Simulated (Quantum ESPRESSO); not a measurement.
Some values are withheld and marked by numbers in brackets.

```xyz
3
Lattice="4.029 0.000 0.000 -2.015 3.489 0.000 0.000 0.000 18.112" Properties=species:S:1:pos:R:3 subject="Bands by layer and vacuum level of monolayer T-CdBr2, strain +2 %" method="DFT, PBEsol, plane waves, ultrasoft GBRV pseudopotentials, scalar-relativistic" program="Quantum ESPRESSO 7.5" settings_of_one_run="cutoff 544.2 eV, 6×6×1 k-mesh, fd occupations, smearing width 0.02 eV, gbrv-pbesol-1.5, 21 bands, spectral half width 0.08 eV, supercell matrix ([1, 0, 0], [0, 1, 0], [0, 0, 1]), primitive lattice ([4.029, 0.0, 0.0], [-2.0145, 3.489215, 0.0], [0.0, 0.0, 18.111669]) Å, weights of the smooth orbitals' plane-wave coefficients, renormalised" notes="Spin–orbit coupling is left out, which matters for the heavy atoms here. The affinity uses the Kohn–Sham gap, which is too small, so the true affinity is lower and the true ionisation potential usually higher." ionisation_potential="[1]" electron_affinity_kohn_sham="3.99 eV"
Br    0.000    2.326   10.579
Cd    2.015    1.163    9.056
Br    0.000    0.000    7.533
```

**Question.** What are the withheld values?

[1] ionisation potential (CdBr2): 7.27 eV. The valence top of monolayer T-CdBr2, strain +2 % lies 7.27 eV below the vacuum and the lowest empty level 3.99 eV.

Wall times in the study that this comes from, which may hold more runs than are used here (CdBr2, 3 atoms, cutoff 544.2 eV), on shared hosts:

| program | run | level | k-mesh | hardware | wall time |
| --- | --- | --- | --- | --- | --- |
| Quantum ESPRESSO's pw.x | relaxation of atoms | PBEsol+D3(BJ) | 6×6×1 | 4 MPI ranks of Intel Xeon at 2.50GHz (Skylake/Cascade Lake) | 4.7 min |
| Quantum ESPRESSO's pw.x | SCF | PBEsol | 6×6×1 | 4 MPI ranks of Intel Xeon at 2.50GHz (Skylake/Cascade Lake) | 96 s |
| Quantum ESPRESSO's pp.x and average.x | post-processing | PBEsol | 6×6×1 | 1 thread of Intel Xeon at 2.50GHz (Skylake/Cascade Lake) | 5.5 s |
| Quantum ESPRESSO's pw.x | bands at fixed density | PBEsol | – | 4 MPI ranks of Intel Xeon at 2.50GHz (Skylake/Cascade Lake) | 3 min |

Each time is that of one step. Some steps read the files of earlier runs, which need not all be listed here.

[Logs are printed without paths, hosts, clocks, repeated set-up lines and the standing remarks that a program may print on its own settings, such as how far it seeks lower states.]

[Hosts, paths, dates, database ids (printed as entryN), source tags and the programs' standing remarks are cut or masked in the printed files.]

[Maps of the electrostatic potential energy from the unnamed code leave out the sawtooth potential of an applied field or a dipole correction, so their vacuum need not be flat; work functions include it.]
